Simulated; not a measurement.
# V_La in LiLaO2 (P2_1/c), charge 0, part 2 of 2

How does the lattice of LiLaO2 (P2_1/c) respond to V_La at charge 0, and which states lie at the filling edge? The model is a cell of 64 host atoms with 1 La taken out.

Plane-wave PAW DFT, PBEsol; relaxation and single points of a defect supercell.

So far: Set-up; Geometry, PBEsol.

## Step 2: Geometry, PBEsol (continued)

Level of this step: plane-wave PAW DFT, PBEsol; relaxation of all atoms of a defect supercell.

Relaxation path:

```tsv
step	energy less that of the first step (eV)	largest force component (eV/Å)
1	0.0000	1.3462
2	-1.6414	0.8196
3	-2.1818	0.3164
4	-2.3693	0.2219
5	-2.4321	0.1223
6	-2.4776	0.1358
7	-2.5154	0.1091
8	-2.5314	0.0588
9	-2.5417	0.1009
10	-2.5495	0.0426
11	-2.5485	0.0583
12	-2.5551	0.0238
13	-2.5555	0.0335
14	-2.5543	0.0492
15	-2.5566	0.0103
```

Relaxation steps 11, 14 were tried and not accepted.

The atoms that moved most (Å, from the sites as typed, ahead of the random displacement, the mean shift of all atoms taken out):

```tsv
atom	dx	dy	dz	length
Li7	0.350	-0.970	0.004	1.031
Li12	-0.136	-0.079	-0.633	0.652
Li5	-0.192	0.026	-0.524	0.558
Li4	0.120	0.077	0.444	0.466
O48	-0.090	0.041	-0.373	0.386
O33	0.251	-0.148	-0.057	0.297
Li1	0.253	-0.066	-0.137	0.295
O62	-0.107	0.179	0.141	0.252
```

The largest force component ends at 0.0103 eV/Å, within the tolerance of 0.02 eV/Å. The energy fell by 2.56 eV, counted from the randomly displaced start.

The atoms nearest to the centre after the run:

```tsv
atom	distance (Å)
Li7	1.732
O60	2.616
O56	2.619
O45	2.641
O39	2.676
O40	2.688
Li1	2.700
O33	2.763
```

## Step 3: Single point on the relaxed structure

Defect states can disperse in a cell of this size, so the energy is taken again at a 2×2×2 shifted mesh, on the relaxed structure. This run also reports how far each state near the gap is spread, and the spin density at the nuclei.

The sampling is now a 2×2×2 shifted mesh.

Input file q0_M3.point/input.yaml:

```yaml
crystal:
  checkpoint: "../q0_M3.relax.run"
  host: checkpoint
basis:
  ecutwfc: 420
  xc_grid: 2
hamiltonian:
  xc: pbesol
kpoints:
  mp_grid: { grid: [2, 2, 2], shift: [0.5, 0.5, 0.5] }
magnetization:
  spin_polarized: true
  initial_magnetization: 3
  spin_locking: { lock_magnetization: hard }
scf:
  occupations: { method: fermi_dirac, width: 0.01 }
  max_iter: 80
output:
  forces: true
  eigenvalues: true
  charged_corrections:
    epsilon: [4.5, 4.58, 4.51]
    static_epsilon: [[20.94, 0.0, 1.74], [0.0, 19.87, 0.0], [1.74, 0.0, 23.55]]
    defect_position: [0.313469, 0.497877, 0.614032]
  eigenstates: { localisation: true }
  populations: true
  efg: {}
checkpoint:
  read: "../q0_M3.relax.run"
  write: "../q0_M3.point.run"
  compress: false
  write_wavefunctions: false
  write_every: 100000
```

Launch:

```bash
$ dft run input.yaml --threads 4 --pin off --max-ram 14131MiB --backend cpu --events-out ev --progress --plain --runs-dir out
```

Numbers of over 12 decimals in the logs are rounded to 6 here.

What it wrote:

```text
[...]
crystal.checkpoint: the structure is that of <dir>, a `relax` run, at its step 15: its result, under pbesol at a charge of 0 e; 63 atoms read, 0 with a starting moment; crystal.structure_sha256 for this input is
La: projections on atomic orbitals take those of the free atom [Kr 4d10] 4f0 5s2 5p6 5d1 6s2, of charge +0.00 (hamiltonian.pseudopotentials.projection_atoms); the dataset's partial waves leave at most 1.9e-5 of an orbital's norm unspanned inside its sphere
La: output.efg is read without spin–orbit coupling, which moves field gradients at and beside such atoms by some per cent and up to a factor of two; PAW files take it under magnetization.noncollinear and magnetization.spin_orbit
[...]
Crystal: 63 atoms, lattice volume = 819.245 Å³
Basis set: ecut = 420 eV, 16015 PW (Γ), exchange–correlation on 150×128×150 points (8 copies of the dense FFT grid, shifted against one another)
Bands: 267, of which v1, the nominal top of the filled ones, is band 203 counted from 1 (202 counted from 0)
Symmetry: 1 space group operations
[...]
k-points: 4 of 8 (time reversal used)
[...]
Stability of the state it starts from, as read at its close in the collinear treatment: not read negative (Ritz values of 1 − χ₀K, real part plus size of imaginary part, from 0.98 to 1.1, by its mixing steps under no symmetry); [...]
Starting moments: Σ|m| = 3 μB on 63 of 63 sites; this step starts from the density that it was given
[...]
iter 1 solved again at ethr=1.61e-5 eV; its pass at ethr=3.10e-3 eV (dr2=6.50e-2 eV) is discarded
[...]
SCF iter  15: F=-113703.841875 eV  HF=-113703.841875 eV  |F-HF|=8.25e-9  |Δ(HF+E_count)|=   6.02e-9  Δρ=9.46e-7 (↑4.40e-7 ↓9.46e-7)  dr2=1.71e-8  dr2_m=9.68e-10  M=3.000 μB ∫|m|=3.318 μB  ethr=7.03e-12  ⟨swp⟩=3.0  Hψ=4103  notcnv=0
SCF 1 converged in 15 iterations: F = -113703.841875 eV  dr2 = 1.71e-8
[...]
SCF converged after 15 iterations
[...]
Magnetization: 3.0000 μB (204.0000 up, 201.0000 down)
Absolute magnetization: 3.3205 μB (∫|ρ↑−ρ↓|, with the PAW one-centre terms)
[...]
Per-site moments (μB) at R_I (Å): [(-0.000148444, 0.750448), (-0.000824515, 0.794938), (-0.000466965, 0.777532), [... 60 left out ...]
Free energy (F): -113703.841875 eV
[...]
Internal energy: -113703.835112 eV  (E = F + TS)
E sigma→0 (E₀):  -113703.838493 eV
Entropy (-TS):   -0.006763 eV (-0.107 meV/atom)
Fermi energy:    7.881714 (↑ 9.938213, ↓ 7.880332) eV
[...]
--- Forces (eV/Å), atoms counted from 1 ---
  atom   1  Li     0.01656740    -0.02402569    -0.01426040
  atom   2  Li     0.00152203    -0.00717751    -0.00528766
  [... 4 atoms left out ...]
  atom   7  Li    -0.00963204    -0.00658689     0.00072035
  [... 25 atoms left out ...]
  atom  33  O     -0.03237682     0.04386804    -0.01249346
  [... 5 atoms left out ...]
  atom  39  O      0.01023802    -0.02166585    -0.01600700
  atom  40  O     -0.00030944     0.02826864     0.00976710
  [... 4 atoms left out ...]
  atom  45  O     -0.01635396     0.01173862    -0.03818487
  [... 2 atoms left out ...]
  atom  48  O     -0.00814229    -0.00049069    -0.01016658
  [... 7 atoms left out ...]
  atom  56  O      0.00323509     0.00160671    -0.00968454
  [... 3 atoms left out ...]
  atom  60  O     -0.02238180    -0.01202832    -0.05688058
  [... 3 atoms left out ...]
  max |Σ_I F_I| component: 2.16e-5 eV/Å
--- PAW observables at the nuclei: V_zz in 10²¹ V/m², potentials from the cell's mean, atoms counted from 1 ---
  atom   1  Li V_zz =    -0.292158   η = 0.4498   by run symmetry: allowed
            electrostatic potential = -173.734021 V   contact ρ = 93.161038 e/Å³   contact ρ_s (e/Å³): all electrons -0.007228, valence -0.007016
  atom   2  Li V_zz =    -0.178134   η = 0.4877   by run symmetry: allowed
[...]
atom   7  Li V_zz =    +0.340787   η = 0.7467   by run symmetry: allowed
[...]
atom  33  O  V_zz =    +2.558487   η = 0.6789   by run symmetry: allowed
[...]
atom  39  O  V_zz =    -1.239380   η = 0.3666   by run symmetry: allowed
[...]
atom  40  O  V_zz =    +1.864646   η = 0.8096   by run symmetry: allowed
[...]
atom  45  O  V_zz =    +4.530145   η = 0.1274   by run symmetry: allowed
[...]
atom  48  O  V_zz =    +1.533429   η = 0.6365   by run symmetry: allowed
[...]
atom  56  O  V_zz =    -1.860246   η = 0.3348   by run symmetry: allowed
[...]
atom  60  O  V_zz =    -2.193495   η = 0.7576   by run symmetry: allowed
[...]
--- Band table (eV; the first three rows and the last of 8) ---
[...]
[... further k-points left out ...]
--- Löwdin populations: 63 sites ---
  site symbol       q [e]    m [muB]
     0     Li      2.2558    -0.0021
     1     Li      2.2497    -0.0025
  [... 4 atoms left out ...]
     6     Li      2.2340    -0.0014
  [... 25 atoms left out ...]
    32      O      6.6721     0.1613
  [... 5 atoms left out ...]
    38      O      6.6801     0.0923
    39      O      6.6562     0.0988
  [... 4 atoms left out ...]
    44      O      6.6487     0.2275
  [... 2 atoms left out ...]
    47      O      6.7956     0.0704
  [... 7 atoms left out ...]
    55      O      6.8315     0.0402
  [... 3 atoms left out ...]
    59      O      6.6996     0.2299
  [... 3 atoms left out ...]
  spilling = 0.004446 (of n_electrons = 405.000000)
```

Elapsed: 3.6 min, on 4 threads of Arm Neoverse V1, shared host; peak memory 4.6 GiB; 14 min of CPU time.

Under PBEsol at a 2×2×2 shifted mesh the largest force component on this structure is 0.13 eV/Å, so it isn't at rest in these settings.

States next to the filling edge at the first k-point, on the run's own zero (eigenstates.tsv). The participation number counts the atoms that a state is spread over, of 63; bands count from 0.

```tsv
spin	band	energy (eV)	occupation	participation	largest share on	share
down	195	7.668	1.00	30.7	O62	0.09
down	196	7.696	1.00	31.7	O50	0.06
down	197	7.719	1.00	30.8	O48	0.07
down	198	7.781	1.00	27.5	O48	0.09
down	199	7.805	1.00	29.2	O62	0.09
down	200	7.848	0.96	25.8	O60	0.11
down	201	7.898	0.15	21.9	O60	0.12
down	202	7.966	0.00	26.9	O45	0.10
down	203	8.003	0.00	26.8	O61	0.09
down	204	12.111	0.00	35.0	La17	0.07
down	205	12.176	0.00	34.5	La19	0.07
up	198	7.638	1.00	27.6	O48	0.08
up	199	7.655	1.00	27.7	O33	0.10
up	200	7.682	1.00	32.2	O62	0.06
up	201	7.700	1.00	24.9	O62	0.10
up	202	7.753	1.00	29.5	O48	0.08
up	203	7.795	1.00	31.5	O41	0.05
up	204	12.104	0.00	34.9	La17	0.07
up	205	12.169	0.00	34.6	La19	0.07
up	206	12.223	0.00	35.3	La17	0.06
up	207	12.260	0.00	30.4	La30	0.08
up	208	12.329	0.00	33.5	La21	0.06
```

Löwdin populations of the atoms near the centre, and their excess over far atoms of the same element, which can also hold differences between inequivalent host sites (the log counts sites from 0):

```tsv
atom	distance from the centre (Å)	electrons	excess
Li7	1.73	2.234	-0.025
O60	2.62	6.700	0.039
O56	2.62	6.831	0.171
O45	2.64	6.649	-0.012
O39	2.68	6.680	0.019
O40	2.69	6.656	-0.005
Li1	2.70	2.256	-0.004
O33	2.76	6.672	0.011
```

The largest moments in the atoms' spheres: O45 0.19, O60 0.19, O61 0.15, O33 0.13, O43 0.12, O35 0.12 μB.

Contact couplings A = (2/3) μ0 ge μB gN μN ρs / (2S h), for each element's most abundant magnetic isotope:

```tsv
atom	isotope	distance from the centre (Å)	contact spin density (e/Å³)	A (MHz)
La26	139La	3.84	-0.214	-6.7
La21	139La	3.80	-0.209	-6.6
La28	139La	4.89	-0.194	-6.1
La20	139La	4.82	-0.154	-4.8
La17	139La	5.82	-0.149	-4.7
La24	139La	3.78	-0.128	-4.0
La25	139La	3.65	-0.126	-4.0
La27	139La	5.55	-0.115	-3.6
La19	139La	5.80	-0.108	-3.4
La23	139La	3.86	-0.0892	-2.8
```

From the caveats of place-levels on the PBEsol run of this state at a 2×2×2 shifted mesh, each cut to its opening words:

- charge 0 (3 μB): a band-filling correction moves a carrier to the host's band edge, which changes its energy by -0.040 eV
- charge 0 (3 μB): its sublattices stand up to 0.0603 Å off the host's, which by the two runs' forces adds about +0.01 eV to its energy against the host's, and moves the band [...]
- charge 0 (3 μB): its displacements don't fall off away from the defect: farther atoms stand 0.052 Å off the host's places

## Step 4: Results

```
charge                                                                 : 0
total moment                                                           : 3.00 μB, locked in the input
energy gained in the first finished relaxation of this state as set up : 2.56 eV, from the randomly displaced start
largest displacement from the ideal sites                              : 1.03 Å
atoms nearest to the centre                                            : Li 1.73, O 2.62, O 2.62, O 2.64, O 2.68, O 2.69, Li 2.70 Å
states at the filling edge                                             : filled in part
largest moment in an atom's sphere                                     : 0.19 μB on O45; 1 other comes within a tenth of that
```

In words: At charge 0 the cell relaxes by 2.56 eV from its start (a figure that depends in part on that start) in its first finished relaxation; after the last one (PBEsol) atoms stand up to 1.03 Å from the ideal sites. place-levels (PBEsol) holds charge 0 at 3 μB (lowest) and 1 μB (0.01 eV over the lowest), and puts (+1/0) at 0.00 eV (with band filling) and (0/−1) at 0.00 eV (with band filling) above the valence top, with a gap of 3.74 eV. The energy fell by 2.557 eV from the randomly displaced start; against the sites as typed, Li7 ends farthest off, by 1.03 Å, once the mean shift is taken out. Under PBEsol at a 2×2×2 shifted mesh, some levels at the filling edge are filled in part, under a smearing of 0.01 eV. Under PBEsol at a 2×2×2 shifted mesh, the place-levels run that reads this state adds a band-filling term of -0.04 eV, which it does where it finds carriers beyond a band edge of the host. Under PBEsol the spin or a carrier reads as spread out; as far as it is, those hyperfine couplings shrink as the cell grows and aren't those of a centre alone. Keep in mind: PBEsol makes the gap too small and tends to spread out bound carriers; spin–orbit coupling, which can matter with heavy atoms, is left out; force components of up to 0.13 eV/Å remain in a run at the final settings.

[Logs are printed without paths, hosts, clocks, repeated set-up lines and the standing remarks that a program may print on its own settings, such as how far it seeks lower states.]

[Hosts, paths, dates, database ids (printed as entryN), source tags and the programs' standing remarks are cut or masked in the printed files.]

[A defect's name tells the site on which it was built; relaxed atoms can leave that site.]

[For some hosts the program warned that the k-mesh of the response run may be too coarse for force constants and the static dielectric constant; such warnings are not shown here.]
